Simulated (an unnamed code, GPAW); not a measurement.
# Polarisability and absorbance of two-dimensional InGaSeS (model structure), part 2 of 2

Wanted: the polarisability per area and the absorbance of a InGaSeS (model structure) sheet. The structure is a model built here, which may or may not match a known phase. The cell is first relaxed with the unnamed code.

GPAW 26.7.0; DFT, PBE, plane-wave PAW (GPAW data sets), scalar-relativistic, RPA, optical limit.

So far: Set-up; Relaxation.

## 3. Ground state

The self-consistent density comes first; it also tells whether there is a gap, which decides the occupations and the need for a Drude term.

This step: DFT, PBE, plane-wave PAW (GPAW data sets), scalar-relativistic, ground state (GPAW 26.7.0).

The cell differs from the one that the last finished run ended in (c 33.588 → 20.713 Å).

Input file gs.py:

```python
from ase import Atoms
from ase.dft.bandgap import bandgap
from gpaw import GPAW, PW, FermiDirac

atoms = Atoms(['In', 'Se', 'Ga', 'S'],
              cell=[[3.868054306688, -0.000000000029, 0.000000000000],
                    [-1.934027153319, 3.349833292824, 0.000000000000],
                    [0.000000000000, 0.000000000000, 20.713161880000]],
              scaled_positions=[[0.666666666667, 0.333333333333, 0.562924676900],
                                [0.000000000000, 0.000000000000, 0.379001225500],
                                [0.666666666667, 0.333333333333, 0.434850391500],
                                [0.000000000000, 0.000000000000, 0.620998774500]],
              pbc=[True, True, False])
atoms.calc = GPAW(mode=PW(500), xc='PBE', kpts={'size': (7, 7, 1), 'gamma': True},
                  occupations=FermiDirac(0.05), maxiter=150, txt='gs.txt')
print('energy (eV)', atoms.get_potential_energy())
print('Fermi level (eV)', atoms.calc.get_fermi_level())
print('valence electrons', atoms.calc.get_number_of_electrons())
print('gap (eV)', bandgap(atoms.calc, output=None)[0])
print('direct gap (eV)', bandgap(atoms.calc, direct=True, output=None)[0])
atoms.calc.write('gs.gpw')
```

Command:

```sh
> OMP_NUM_THREADS=1 python gs.py
```

Numbers of over 12 decimals in the logs are rounded to 6 here.

The log of the run:

```text
__  _  _
 | _ |_)|_||  |
 |__||  | ||/\| - 26.7.0

Versions:
  Python: 3.12.14
  ASE:    3.29.0
  Numpy:  2.5.5
  Scipy:  1.18.1
  Libxc:  7.0.0

Input parameters:
  mode=PW(ecut=500.0),
  kpts=MonkhorstPack(size=(7, 7, 1), gamma=True),
  maxiter=150,
  occupations=Occupations(name='fermi-dirac', width=0.05, fixmagmom=False),
  xc=XC(name='PBE')

Diagonalizing LCAO Hamiltonian
Converting LCAO to pw mode

       S
             In

             Ga

       Se

Atoms  # Å, Bohr magnetons
|   | symbol |        x |        y |         z |    initial magnetic moments |
| 0 |     In | 1.934027 | 1.116611 | 11.659950 | ( 0.0000,  0.0000,  0.0000) |
| 1 |     Se | 0.000000 | 0.000000 |  7.850314 | ( 0.0000,  0.0000,  0.0000) |
| 2 |     Ga | 1.934027 | 1.116611 |  9.007127 | ( 0.0000,  0.0000,  0.0000) |
| 3 |      S | 0.000000 | 0.000000 | 12.862848 | ( 0.0000,  0.0000,  0.0000) |

Unit cell  # Å
| periodic |         x |         y |         z |   lengths |     angles |
|      yes |  3.868054 | -0.000000 |  0.000000 |  3.868054 |  90.000000 |
|      yes | -1.934027 |  3.349833 |  0.000000 |  3.868054 |  90.000000 |
|       no |  0.000000 |  0.000000 | 20.713162 | 20.713162 | 120.000000 |

Number of symmetries: 6
Symmetry operations  # r_c * U_cc + t_c -> r_c
|   | kind |            matrix            |
| 0 |  σ   |  1, 1, 0,  0,-1, 0,  0, 0, 1 |
| 1 |  E   |  1, 0, 0,  0, 1, 0,  0, 0, 1 |
| 2 |  C3  |  0, 1, 0, -1,-1, 0,  0, 0, 1 |
| 3 |  σ   |  0,-1, 0, -1, 0, 0,  0, 0, 1 |
| 4 |  σ   | -1, 0, 0,  1, 1, 0,  0, 0, 1 |
| 5 |  C3  | -1,-1, 0,  1, 0, 0,  0, 0, 1 |

BZ-sampling:
  Number of BZ points: 49
  Number of IBZ points: 8

  Monkhorst-Pack size: [7, 7, 1]
  Monkhorst-Pack shift: [0, 0, 0]

K-points  # in reciprocal-cell coordinates
|   |                                coordinates |     weight |
| 0 | (  0.00000000,   0.00000000,   0.00000000) | 0.02040816 |
| 1 | (  0.14285714,   0.00000000,   0.00000000) | 0.12244898 |
| 2 | (  0.28571429,  -0.14285714,   0.00000000) | 0.12244898 |
| 3 | (  0.28571429,   0.00000000,   0.00000000) | 0.12244898 |
| 4 | (  0.42857143,  -0.14285714,   0.00000000) | 0.24489796 |
| 5 | (  0.42857143,   0.00000000,   0.00000000) | 0.12244898 |
| 6 | (  0.42857143,   0.28571429,   0.00000000) | 0.12244898 |
| 7 | (  0.42857143,   0.42857143,   0.00000000) | 0.12244898 |

Plane wave coefficients: 6847
Cutoff: 500.0 eV

Spin-components: 1 (collinear spins)
Bands:           21
Projectors:      21
Spin-degeneracy: 2
Datatype:        complex128

Parallelization:
  kpt:    1
  domain: 1
  band:   1

Density:
  Valence electrons: 28.0
  Components: 1
  Grid points: [ 20  20 108]
  Charge: 0.0  # |e|

Potential:
  Grid points: [ 20  20 108]

species:
  In:
    name:    Indium
    id:
    Z:       49.0
    valence: 13
    core:    36
    charge:  0.0  # [|e|]
    compensation charges:
      type: gauss
      rc: 0.36  # [Å]
      lmax: 2
    cutoffs:
      filter: 2.09  # [Å]
      core: 2.48  # [Å]
    projectors
    | kind |    occ | energy [eV] | rcut [Å] |
    |   5s |  2.000 |      -8.203 |    1.185 |
    |   5p |  1.000 |      -2.521 |    1.244 |
    |   4d | 10.000 |     -18.629 |    1.148 |
    |    s |        |      19.008 |    1.185 |
    |    p |        |      24.691 |    1.244 |
    |    d |        |       8.583 |    1.148 |

    Using partial waves for In as LCAO basis

  Se:
    name:    Selenium
    id:
    Z:       34.0
    valence: 6
    core:    28
    charge:  0.0  # [|e|]
    compensation charges:
      type: gauss
      rc: 0.27  # [Å]
      lmax: 2
    cutoffs:
      filter: 1.77  # [Å]
      core: 2.67  # [Å]
    projectors
    | kind |    occ | energy [eV] | rcut [Å] |
    |   4s |  2.000 |     -17.277 |    0.847 |
    |   4p |  4.000 |      -6.512 |    1.005 |
    |    s |        |       9.935 |    0.847 |
    |    p |        |      20.699 |    1.005 |
    |    d |        |       0.000 |    0.847 |

    Using partial waves for Se as LCAO basis

  Ga:
    name:    Gallium
    id:
    Z:       31.0
    valence: 3
    core:    28
    charge:  0.0  # [|e|]
    compensation charges:
      type: gauss
      rc: 0.37  # [Å]
      lmax: 2
    cutoffs:
      filter: 2.06  # [Å]
      core: 4.17  # [Å]
    projectors
    | kind |    occ | energy [eV] | rcut [Å] |
    |   4s |  2.000 |      -8.945 |    1.164 |
    |   4p |  1.000 |      -2.580 |    1.164 |
    |    s |        |      18.266 |    1.164 |
    |    p |        |      24.631 |    1.164 |
    |    d |        |       0.000 |    1.164 |

    Using partial waves for Ga as LCAO basis

  S:
    name:    Sulfur
    id:
    Z:       16.0
    valence: 6
    core:    10
    charge:  0.0  # [|e|]
    compensation charges:
      type: gauss
      rc: 0.24  # [Å]
      lmax: 2
    cutoffs:
      filter: 1.77  # [Å]
      core: 1.66  # [Å]
    projectors
    | kind |    occ | energy [eV] | rcut [Å] |
    |   3s |  2.000 |     -17.254 |    0.974 |
    |   3p |  4.000 |      -7.008 |    0.979 |
    |    s |        |       9.957 |    0.974 |
    |    p |        |      20.203 |    0.979 |
    |    d |        |       0.000 |    0.900 |

    Using partial waves for S as LCAO basis

Reference energy: -289821.243217  # eV

eigensolver:
  PPCG
  Converge bands: occupied
  niter=2

density mixing:
  MSR1-Mixer
  Pratt-step length: 0.05
  Maximum mixing coefficient: 0.75
  Old densities: 10
  SVD Regularization: 0.005
  Good broyden scale: 1.0
  Trust region scale: 1.0
  Backstep threshold: 4.0
  History deletion threshold: 6.0
  Fourier metric: weight=20.0, sigma=0.015

occupation numbers:
  Fermi-Dirac:
    width: 0.0500  # eV

poisson solver:
  ecut: 4000.0  # eV

xc functional:
  name: PBE with 2 nearest neighbor stencil

convergence criteria:
- Maximum [total energy] change in last 3 cyles: 0.0005 eV / valence electron
- Maximum integral of absolute [dens]ity change: 0.0001 electrons / valence electron
- Maximum integral of absolute [eigenst]ate change: 4e-08 eV^2 / valence electron
maximum number of iterations: 150

SCF iterations
|iter     |      energy | eigst |  dens |
|iter:   1||  -15.921254 | -0.33 |       |
|iter:   2||  -15.818752 | -1.86 | -1.09 |
|iter:   3||  -15.553064 | -1.72 | -1.13 |
|iter:   4||  -15.544354 | -2.45 | -1.51 |
|iter:   5||  -15.513231 | -2.92 | -1.79 |
|iter:   6||  -15.502495 | -3.36 | -2.05 |
|iter:   7||  -15.501084c| -3.83 | -2.39 |
|iter:   8||  -15.501107c| -5.03 | -3.10 |
|iter:   9||  -15.501110c| -6.25 | -3.69 |
|iter:  10||  -15.501110c| -6.99 | -4.12c|
|iter:  11||  -15.501110c| -7.55c| -4.92c|

Converged in 11 steps
Energy contributions relative to reference atoms: (reference = -289821.243217)

Energy contributions:
  Kinetic:          33.720877
  Coulomb:         -31.880846
  Zero:              0.216623
  External:          0.000000
  Xc:              -17.557765
  Entropy:          -0.000000
  Spinorbit:         0.000000
  ----------------------------
  Free energy:     -15.501110
  Extrapolated:    -15.501110

dipole moment: (-9.868365, -25.082042, -0.049184)  # |e|*Ang

Fermi level: -1.425
Eigenvalues  # (at kpt = [0.000, 0.000, 0.000])
| band index |      eig [eV] | occ [0-2] |
|          0 |       -15.976 |     2.000 |
|        ... |               |           |
|          6 |       -14.697 |     2.000 |
|          7 |        -7.878 |     2.000 |
|          8 |        -5.397 |     2.000 |
|          9 |        -3.069 |     2.000 |
|         10 |        -3.069 |     2.000 |
|         11 |        -2.940 |     2.000 |
|         12 |        -2.940 |     2.000 |
|         13 |        -2.386 |     2.000 |
|         14 |        -0.656 |     0.000 |
|         15 |         0.678 |     0.000 |
|         16 |         2.630 |     0.000 |
|         17 |         2.630 |     0.000 |
|         18 |         3.219 |     0.000 |
|         19 |         3.529 |     0.000 |
|         20 |         4.155 |     0.000 |

Gap: 1.642 eV
Transition (v -> c):
  (s=0, k=1, n=13, [0.14, 0.00, 0.00]) -> (s=0, k=0, n=14, [0.00, 0.00, 0.00])
Direct/indirect transitions are different
Direct gap: 1.730 eV
Transition at: (s=0, k=0, n=13, [0.00, 0.00, 0.00])
vacuum-level: 3.791  # V

--- standard output ---
energy (eV) -15.501110
Fermi level (eV) -1.425012
valence electrons 28.0
gap (eV) 1.641639
direct gap (eV) 1.730467
```

Numbers from this step:

- energy: -15.50 eV
- Fermi energy: -1.425 eV
- gap on the k-mesh: 1.642 eV
- direct gap on the mesh: 1.730 eV
- electrons: 28

There is a gap, 1.64 eV on this mesh (points off the mesh can give less), so no carriers' term is needed.

## 4. Bands for the response

At the fixed density, many empty bands are solved on the mesh of the response, since the spectrum sums over them.

This step: DFT, PBE, plane-wave PAW (GPAW data sets), scalar-relativistic, bands at fixed density (GPAW 26.7.0).

Input file nscf.py:

```python
from ase.dft.bandgap import bandgap
from gpaw import GPAW, FermiDirac

calc = GPAW('gs.gpw').fixed_density(kpts={'size': (24, 24, 1), 'gamma': True}, nbands=66, convergence={'bands': 60},
                                    occupations=FermiDirac(0.001), txt='nscf.txt')
print('gap (eV)', bandgap(calc, output=None)[0])
print('direct gap (eV)', bandgap(calc, direct=True, output=None)[0])
print('top band over the Fermi level (eV)', min(calc.get_eigenvalues(kpt=k)[59] for k in range(len(calc.get_ibz_k_points()))) - calc.get_fermi_level())
calc.write('full.gpw', mode='all')
```

Command:

```sh
> OMP_NUM_THREADS=1 python nscf.py
```

The log of the run:

```text
Diagonalizing LCAO Hamiltonian
Converting LCAO to pw mode
convergence criteria:
- Maximum integral of absolute [eigenst]ate change: 4e-08 eV^2 / valence electron
maximum number of iterations: 150

SCF iterations
|iter     |      energy | eigst |  dens |
|iter:   1||             | +3.61 |       |
|iter:   2||             | +2.20 |       |
|iter:   3||             | +1.21 |       |
|iter:   4||             | +0.03 |       |
|iter:   5||             | -0.91 |       |
|iter:   6||             | -1.69 |       |
|iter:   7||             | -2.37 |       |
|iter:   8||             | -3.06 |       |
|iter:   9||             | -3.72 |       |
|iter:  10||             | -4.38 |       |
|iter:  11||             | -5.03 |       |
|iter:  12||             | -5.68 |       |
|iter:  13||             | -6.31 |       |
|iter:  14||             | -6.85 |       |
|iter:  15||             | -7.26 |       |
|iter:  16||             | -7.62c|       |
SCF steps: 16
  __  _  _
 | _ |_)|_||  |
 |__||  | ||/\| - 26.7.0

Versions:
  Python: 3.12.14
  ASE:    3.29.0
  Numpy:  2.5.5
  Scipy:  1.18.1
  Libxc:  7.0.0

Input parameters:
  mode=PW(ecut=500.0),
  convergence={'bands': 60},
  gpts=array([ 20,  20, 108]),
  kpts=MonkhorstPack(size=(24, 24, 1), gamma=True),
  maxiter=150,
  nbands=66,
  occupations=Occupations(name='fermi-dirac', width=0.001, fixmagmom=False),
  parallel={},
  xc=XC(name='PBE')

--- standard output ---
gap (eV) 1.638625
direct gap (eV) 1.730467
top band over the Fermi level (eV) 17.797175
```

This step gave:

| Quantity | Value |
| --- | --- |
| gap on the k-mesh | 1.639 eV |

## 5. Dielectric function, RPA

Local fields let the induced charge screen the field inside the cell, which as a rule lowers ε, most along directions where the density is uneven.

This step: DFT, PBE, plane-wave PAW (GPAW data sets), scalar-relativistic, RPA, optical limit (GPAW 26.7.0).

Input file df.py:

```python
from gpaw.response.df import DielectricFunction

df = DielectricFunction('full.gpw', frequencies={'type': 'nonlinear', 'domega0': 0.03, 'omega2': 8},
                        ecut=30,
                        eta=0.05,
                        nbands=60,
                        truncation='2D',
                        txt='df.txt')
for direction in ['x', 'z']:
    df.get_polarizability(xc='RPA', direction=direction, filename=f'df_{direction}.csv')
```

Command:

```sh
> OMP_NUM_THREADS=1 python df.py
```

The log of the run:

```text
Using integrator: PointIntegrator
NonLinearFrequencyDescriptor(from 0.000 to 34.099 eV, 412 points)
Nonperiodic BCs:  [False False  True]
Using integrator: PointIntegrator
NonLinearFrequencyDescriptor(from 0.000 to 34.099 eV, 412 points)
Nonperiodic BCs:  [False False  True]

Calculating chi0 body with:
    Ground state adapter containing:
    Number of spins: 1
    Number of kpoints: 576
    Number of irreducible kpoints: 61
    Number of completely occupied states: 14
    Number of partially occupied states: 14

    Linear response parametrization:
    q_c: [0.0, 0.0, 0.0]
    Number of frequency points: 412
    Planewave cutoff: 30.0
    Number of bands: 60
    Number of planewaves: 97
    Broadening (eta): 0.05

Integrating chi0 body.

Symmetries of q_c:
    Direct symmetries (Uq -> q): 6
    Indirect symmetries (TUq -> q): 6
In total 12 allowed symmetries.

61 groups of equivalent kpoints. 89.409722% reduction.

Integral kind: spectral function

Calculating chi0 optical extensions with:
    Ground state adapter containing:
    Number of spins: 1
    Number of kpoints: 576
    Number of irreducible kpoints: 61
    Number of completely occupied states: 14
    Number of partially occupied states: 14

    Linear response parametrization:
    Number of frequency points: 412
    Planewave cutoff: 30.0
    Number of bands: 60
    Number of planewaves: 97
    Broadening (eta): 0.05
Integrating chi0 head and wings.

Symmetries of q_c:
    Direct symmetries (Uq -> q): 6
    Indirect symmetries (TUq -> q): 6
In total 12 allowed symmetries.

61 groups of equivalent kpoints. 89.409722% reduction.

Integral kind: spectral function wings
```

Read-outs, printed or worked out from the files:

```
static polarisability along x : 3.940 Å
```

The absorbance of the free sheet, E ∥ x has structure finer than the step of the table below, so its rows give means over 0.5 eV, whole bins alone (the curve runs from 0 to 17.7 eV). Peaks (eV: height): 3.89: 19.2, 4.16: 18.9, 4.75: 22.4, 6.60: 15.2.

Sum at mesh points, not converged in k; values under the direct gap are tails of Lorentzian lines. Table of absorbance of the free sheet, E ∥ x by photon energy; means over each step:

| photon energy (eV) | absorbance of the free sheet, E ∥ x (%) |
| --- | --- |
| 0.5 | 0.00391 |
| 1.0 | 0.0170 |
| 1.5 | 0.0519 |
| 2.0 | 0.277 |
| 2.5 | 2.84 |
| 3.0 | 4.70 |
| 3.5 | 7.55 |
| 4.0 | 17.2 |
| 4.5 | 19.1 |
| 5.0 | 16.3 |
| 5.5 | 12.8 |
| 6.0 | 11.5 |
| 6.5 | 14.4 |
| 7.0 | 13.4 |
| 7.5 | 11.6 |
| 8.0 | 8.65 |
| 8.5 | 7.95 |
| 9.0 | 6.08 |
| 9.5 | 6.74 |
| 10.0 | 6.84 |
| 10.5 | 6.43 |
| 11.0 | 5.42 |
| 11.5 | 5.33 |
| 12.0 | 4.69 |
| 12.5 | 3.39 |
| 13.0 | 3.03 |
| 13.5 | 2.72 |
| 14.0 | 2.63 |
| 14.5 | 2.72 |
| 15.0 | 2.64 |
| 15.5 | 3.09 |
| 16.0 | 3.07 |
| 16.5 | 3.01 |
| 17.0 | 2.96 |

The Im polarisability per area has structure finer than the step of the table below, so its rows give means over 0.5 eV, whole bins alone (the curve runs from 0 to 17.7 eV). Peaks (eV: height): E ∥ x 3.89: 9.75, 4.16: 8.96, 4.52: 10.1, 4.75: 9.78, 6.44: 4.36; E ∥ z 9.96: 0.383, 11.79: 0.731, 14.59: 1.35.

Sum at mesh points, not converged in k; values under the direct gap are tails of Lorentzian lines. Im polarisability per area against photon energy; means over each step:

```csv
photon energy (eV),E ∥ x (Å),E ∥ z (Å)
0.5,0.0112,2.5e-4
1.0,0.0259,5.7e-4
1.5,0.0532,0.00205
2.0,0.209,0.0124
2.5,1.82,0.0179
3.0,2.59,0.0286
3.5,3.69,0.0258
4.0,8.32,0.0305
4.5,8.40,0.0561
5.0,6.28,0.0900
5.5,4.23,0.0713
6.0,3.42,0.0924
6.5,4.08,0.142
7.0,3.51,0.0791
7.5,2.77,0.0713
8.0,1.87,0.114
8.5,1.61,0.160
9.0,1.14,0.212
9.5,1.20,0.319
10.0,1.16,0.326
10.5,1.03,0.227
11.0,0.821,0.291
11.5,0.771,0.548
12.0,0.647,0.590
12.5,0.443,0.620
13.0,0.378,0.762
13.5,0.326,0.909
14.0,0.304,1.15
14.5,0.303,1.26
15.0,0.284,0.992
15.5,0.323,0.883
16.0,0.311,0.773
16.5,0.295,0.835
17.0,0.282,0.779
```

## 6. Results

```json
{
 "static polarisability along x": "3.94 Å"
}
```

**Reading.** At this level (PBE, RPA) the InGaSeS sheet has a static in-plane polarisability of 3.94 Å and absorbs 1.1 % of green light at normal incidence. On the mesh the gap is 1.64 eV and the least direct gap 1.73 eV, so on this mesh the band edges lie at different points. Excitons and phonon-assisted transitions are missing; PBE gaps are as a rule too small, which pulls the onset down and the polarisability up. Spin-orbit coupling is left out although heavy atoms are present. The curves end at 18 eV, about where the summed bands run out. GPAW gives the polarisability directly, with the Coulomb interaction cut off across the sheet. The sum runs over mesh points 0.08 Å⁻¹ apart with no interpolation, so peaks are partly noise of the mesh and static values carry its error.

[Machine, clock and banner lines and Python warnings are left out of the logs.]

[Logs are printed without paths, hosts, clocks, repeated set-up lines and the standing remarks that a program may print on its own settings, such as how far it seeks lower states.]

[Hosts, paths, dates, database ids (printed as entryN), source tags and the programs' standing remarks are cut or masked in the printed files.]
